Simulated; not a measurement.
# Starting-point dependence of the GW gap of Si3N4 (P6_3/m), part 2 of 2

One-shot GW is not self-consistent; how far does the start matter for Si3N4 (P6_3/m)?

G0W0 on several functionals, plane waves, PAW. Known limits of the many-body steps: not at the basis limit.

So far. Step 2 (G0W0 on PBEsol): The gap on the mesh goes from 4.19 eV to 5.93 eV, a correction of +1.75 eV. Between the two edge states, bare exchange in place of the xc potential would open the gap by 9.41 eV, and correlation takes back 7.67 eV.

In doubt: masses and optical values from hybrid runs of this build are listed as unsure (step 4), which bears on the screening that GW takes from such a start.

### Step 3. G0W0 on PBE

The same correction from a different start measures what one shot leaves open.

This step: G0W0 on PBE, plane waves, PAW; PAW set soft_1.

input.yaml reads:

```yaml
crystal:
  lattice:
    - [7.6044, 0.0, 0.0]
    - [-3.8022, 6.5856035805, 0.0]
    - [0.0, 0.0, 2.9063]
  atoms:
    - { symbol: Si, position: [0.768477, 0.174557, 0.25] }
    - { symbol: Si, position: [0.59392, 0.768477, 0.75] }
    - { symbol: Si, position: [0.825443, 0.59392, 0.25] }
    - { symbol: Si, position: [0.231523, 0.825443, 0.75] }
    - { symbol: Si, position: [0.40608, 0.231523, 0.25] }
    - { symbol: Si, position: [0.174557, 0.40608, 0.75] }
    - { symbol: "N", position: [0.0305, 0.33024, 0.25] }
    - { symbol: "N", position: [0.70026, 0.0305, 0.75] }
    - { symbol: "N", position: [0.66976, 0.70026, 0.25] }
    - { symbol: "N", position: [0.9695, 0.66976, 0.75] }
    - { symbol: "N", position: [0.29974, 0.9695, 0.25] }
    - { symbol: "N", position: [0.33024, 0.29974, 0.75] }
    - { symbol: "N", position: [0.6666666667, 0.3333333333, 0.25] }
    - { symbol: "N", position: [0.3333333333, 0.6666666667, 0.75] }
kpoints:
  mp_grid: { grid: [3, 3, 6] }
hamiltonian:
  xc: pbe
  pseudopotentials: { kind: paw, paw: { folder: soft_1 } }
scf:
  occupations: { method: fixed }
gw:
  n_empty_bands: 370
  ecut_chi: 108
  qp_bands: [v4, c4]
  qp_kpoints: band_edges
  screening: { model: contour_deformation }
```

Launch:

```console
$ dft run input.yaml --threads 2 --pin off --max-ram 73728MiB --backend cuda --events-out ev --progress --plain --runs-dir out --devices 1 --max-vram 13GiB
```

Numbers of over 12 decimals in the logs are rounded to 6 here.

Output:

```text
GPUs: using 1 of 1 available (devices: 1).
[...]
GPU FFT provider: cuFFT
GPU libraries: cuBLAS 13.8.2, cuFFT 12.4.0, cuSOLVER 12.3.4
Crystal: 14 atoms, lattice volume = 145.546 Å³
Basis set: ecut = 420 eV, 2823 PW (Γ)
Bands: 46, of which v1, the nominal top of the filled ones, is band 32 counted from 1 (31 counted from 0)
Symmetry: 12 space group operations
[...]
k-points: 12 of 54
[...]
GPU buffer pool allocated for 58320 grid points (all kernels)
[...]
SCF iter   1: F=—  HF=-6913.316093 eV  |F-HF|=—  |Δ(HF+E_count)|=         —  Δρ=1.57e-1  dr2=3.74e1  ethr=3.10e-3  ⟨swp⟩=5.0  Hψ=2168  notcnv=0  defer=128
[...]
SCF iter   9: F=-6901.770867 eV  HF=-6901.770867 eV  |F-HF|=2.52e-8  |Δ(HF+E_count)|=   1.50e-6  Δρ=2.81e-6  dr2=1.08e-8  ethr=1.56e-10  ⟨swp⟩=16.2  Hψ=3197  notcnv=0
SCF 1 converged in 9 iterations: F = -6901.770867 eV  dr2 = 1.08e-8
[...]
NSCF: frozen V_eff on 12 k-points
[...]
G₀W₀ screening: q 1/12
[... further progress lines ...]
[...]
SCF converged after 9 iterations
Free energy (F): -6901.770867 eV
[...]
Internal energy: -6901.770867 eV  (E = F + TS)
E sigma→0 (E₀):  -6901.770867 eV
Fermi energy:    8.296649 eV
[...]
--- Band table (eV; the first three rows and the last of 12) ---
  k-point 0: bands = [... 28 lower, 7.0065, 7.8341, 7.8928, 8.0990, 12.6203, 13.0359, 13.1908, 13.1908, ... 10 higher]
  k-point 1: bands = [... 28 lower, 7.0309, 7.0309, 7.1536, 8.2966, 14.0360, 14.2698, 14.2698, 14.4709, ... 10 higher]
  k-point 2: bands = [... 28 lower, 6.5843, 6.8530, 6.8530, 7.9605, 13.3646, 13.3646, 14.2699, 14.2699, ... 10 higher]
  k-point 11: bands = [... 28 lower, 6.8864, 6.8864, 7.1765, 7.1765, 13.3284, 13.3284, 14.1446, 14.1446, ... 10 higher]
[...]
0    29      7.0065   -21.5759     3.3261   -17.4022  0.7951     6.1529     6.1588  root
     0    30      7.8341   -21.5956     3.3913   -17.4031  0.7917     7.0276     7.0329  root
     0    31      7.8928   -21.7869     3.3197   -17.6920  0.7920     7.1127     7.1175  root
     0    32      8.0990   -21.8475     3.3944   -17.6875  0.7922     7.3286     7.3333  root
     0    33     12.6203    -7.2387    -4.3727   -12.4892  0.8352    13.5030    13.4980  root
     0    34     13.0359    -8.5548    -4.0959   -13.4172  0.8308    13.8061    13.8024  root
     0    35     13.1908    -8.1964    -4.4121   -13.5878  0.8280    14.1765    14.1700  root
     0    36     13.1908    -8.1964    -4.4121   -13.5878  0.8280    14.1765    14.1700  root
[...]
11    33     13.3284    -7.9336    -4.4126   -13.2616  0.8291    14.2494    14.2438  root
    11    34     13.3284    -7.9336    -4.4126   -13.2616  0.8291    14.2494    14.2438  root
    11    35     14.1446    -6.9072    -4.3928   -12.1202  0.8306    14.9695    14.9648  root
    11    36     14.1446    -6.9072    -4.3928   -12.1202  0.8306    14.9695    14.9648  root
```

It took 38 s on 1 × NVIDIA H100 80GB HBM3 (shared by 6 runs) with 2 threads of AMD EPYC 7R13 (Zen 3), shared host; peak memory 1.5 GiB; 59 s of CPU time.

Numbers from this step:

```
bands summed                                 : 402
RPA ε∞ on this mesh (eigenvalues)            : 4.001, 4.001, 4.097
plane waves in the screening matrix          : 377
q-points in the mesh                         : 54
G0W0 gap on the mesh                         : 5.921 eV
k of the valence top                         : 0, 0, 0.1667
k of the conduction bottom                   : 0, 0, 0
starting gap on the mesh                     : 4.324 eV
Z at the valence top                         : 0.7937
Z at the conduction bottom                   : 0.8352
least direct G0W0 gap on the computed points : 6.165 eV
```

Against the run with 3×3×6 mesh, 370 empty bands, screening to 108 eV, PAW set soft_1 files on PBEsol, the gap moves by −0.013 eV, while the start moved by +0.14 eV.

### Step 4. G0W0 on HSE06

This step: G0W0 on HSE06, plane waves, PAW; PAW set soft_1.

input.yaml: that of step 3 with these lines changed.

```diff
@@ -23,3 +23,3 @@
 hamiltonian:
-  xc: pbe
+  xc: hse06
   pseudopotentials: { kind: paw, paw: { folder: soft_1 } }
```

Output:

```text
GPUs: using 1 of 1 available (devices: 1).
[...]
davidson cushion auto → on  (no smearing: the cushion is to keep the highest requested band from converging to the state above it; pin scf.eigensolver.cushion to override)
[...]
GPU FFT provider: cuFFT
GPU libraries: cuBLAS 13.8.2, cuFFT 12.4.0, cuSOLVER 12.3.4
Crystal: 14 atoms, lattice volume = 145.546 Å³
Basis set: ecut = 420 eV, 2823 PW (Γ)
[...]
0    35     13.7620    -7.9209    -4.1721   -12.7857  0.8498    14.4572    14.4547  root
     0    36     13.7620    -7.9209    -4.1721   -12.7857  0.8498    14.4572    14.4547  root
[...]
11    33     13.8716    -7.5971    -4.1762   -12.4154  0.8506    14.5159    14.5138  root
    11    34     13.8716    -7.5971    -4.1762   -12.4154  0.8506    14.5159    14.5138  root
    11    35     14.6646    -6.4555    -4.1107   -11.1065  0.8531    15.2065    15.2050  root
    11    36     14.6646    -6.4555    -4.1107   -11.1065  0.8531    15.2065    15.2050  root
[key lines of the parts left out:]
Free energy (F): -6905.129105 eV
Fermi energy:    7.375377 eV
```

The job ended after 83 s (1 × NVIDIA H100 80GB HBM3 (shared by 6 runs) with 2 threads; peak memory 2.1 GiB).

This step gave:

| Item | Value |
| --- | --- |
| bands summed | 402 |
| RPA ε∞ on this mesh (eigenvalues) | 3.425, 3.425, 3.506 |
| plane waves in the screening matrix | 377 |
| G0W0 gap on the mesh | 6.540 eV |
| k of the valence top | 0, 0, 0.1667 |
| k of the conduction bottom | 0, 0, 0 |
| starting gap on the mesh | 5.764 eV |
| least direct G0W0 gap on the computed points | 6.779 eV |

Against the run with 3×3×6 mesh, 370 empty bands, screening to 108 eV, PAW set soft_1 files on PBE, the gap moves by +0.62 eV, while the start moved by +1.44 eV.

### Step 5. Side by side

All on the 3×3×6 mesh with 370 empty bands and screening to 108 eV. Times are wall times on 1 × NVIDIA H100 80GB HBM3 (shared by 6 runs) with 2 threads of AMD EPYC 7R13 (Zen 3), shared host, good to a factor of about two.

| start | starting gap (eV) | shift (eV) | G0W0 gap (eV) | RPA ε∞ (harmonic mean) | Z (valence, conduction) | time |
| --- | --- | --- | --- | --- | --- | --- |
| PBEsol | 4.19 | +1.75 | 5.93 | 4.12 | 0.79, 0.83 | 39 s |
| PBE | 4.32 | +1.60 | 5.92 | 4.03 | 0.79, 0.84 | 38 s |
| HSE06 | 5.76 | +0.78 | 6.54 | 3.45 | 0.82, 0.86 | 83 s |

The parts of the quasiparticle energy at the two band edges (eV; QP = start + Σx + Σc − Vxc):

| run | edge | start | Σx | Σc | Vxc | Z | QP |
| --- | --- | --- | --- | --- | --- | --- | --- |
| PBEsol | valence top | 8.21 | -21.86 | 3.25 | -17.87 | 0.79 | 7.47 |
| PBEsol | conduction bottom | 12.39 | -7.25 | -4.41 | -12.67 | 0.83 | 13.41 |
| PBE | valence top | 8.30 | -21.96 | 3.28 | -17.96 | 0.79 | 7.58 |
| PBE | conduction bottom | 12.62 | -7.24 | -4.37 | -12.49 | 0.84 | 13.50 |
| HSE06 | valence top | 7.38 | -21.98 | 3.00 | -18.83 | 0.82 | 7.22 |
| HSE06 | conduction bottom | 13.14 | -7.02 | -4.13 | -11.78 | 0.86 | 13.77 |

For a hybrid start, Vxc holds its share of exact exchange.

### Step 6. Summary of results

| Quantity | Value |
| --- | --- |
| G0W0@PBEsol | 5.93 eV (start 4.19 eV) |
| G0W0@PBE | 5.92 eV (start 4.32 eV) |
| G0W0@HSE06 | 6.54 eV (start 5.76 eV) |
| known limits | not at the basis limit |

The starting gaps span 1.58 eV and the G0W0 gaps 0.62 eV. Between PBEsol and HSE06, 0.61 eV of the 1.58 eV survives, 38 %. The order is not kept throughout: PBE starts 0.14 eV above PBEsol and ends 0.01 eV below it, so orbitals matter beside the gap. HSE06 screens less than PBEsol (ε∞ 3.45 against 4.12). Of the 0.61 eV by which its G0W0 gap is higher, the correlation part gives +0.54 eV, and exchange with the one-particle terms, which follow the orbitals, +0.07 eV. The smallest correction, +0.78 eV, is on HSE06, the start nearest to reproducing itself. Bands and cutoff are finite, so the gap is not at the basis limit. The miss can reach some tenths of an eV and take either sign; the mesh is an error of its own.

[Paths, hosts, dates, memory and timing lines, banners, echoed tables and standing remarks are left out of the program output.]

[Logs are printed without paths, hosts, clocks, repeated set-up lines and the standing remarks that a program may print on its own settings, such as how far it seeks lower states.]

[Runs of the session that timed out or met a known fault of the program may be left out.]

[Cells called generated may have been cut or substituted from an entry of the Crystallography Open Database or the Materials Project.]

[Hosts, paths, dates, database ids (printed as entryN), source tags and the programs' standing remarks are cut or masked in the printed files.]
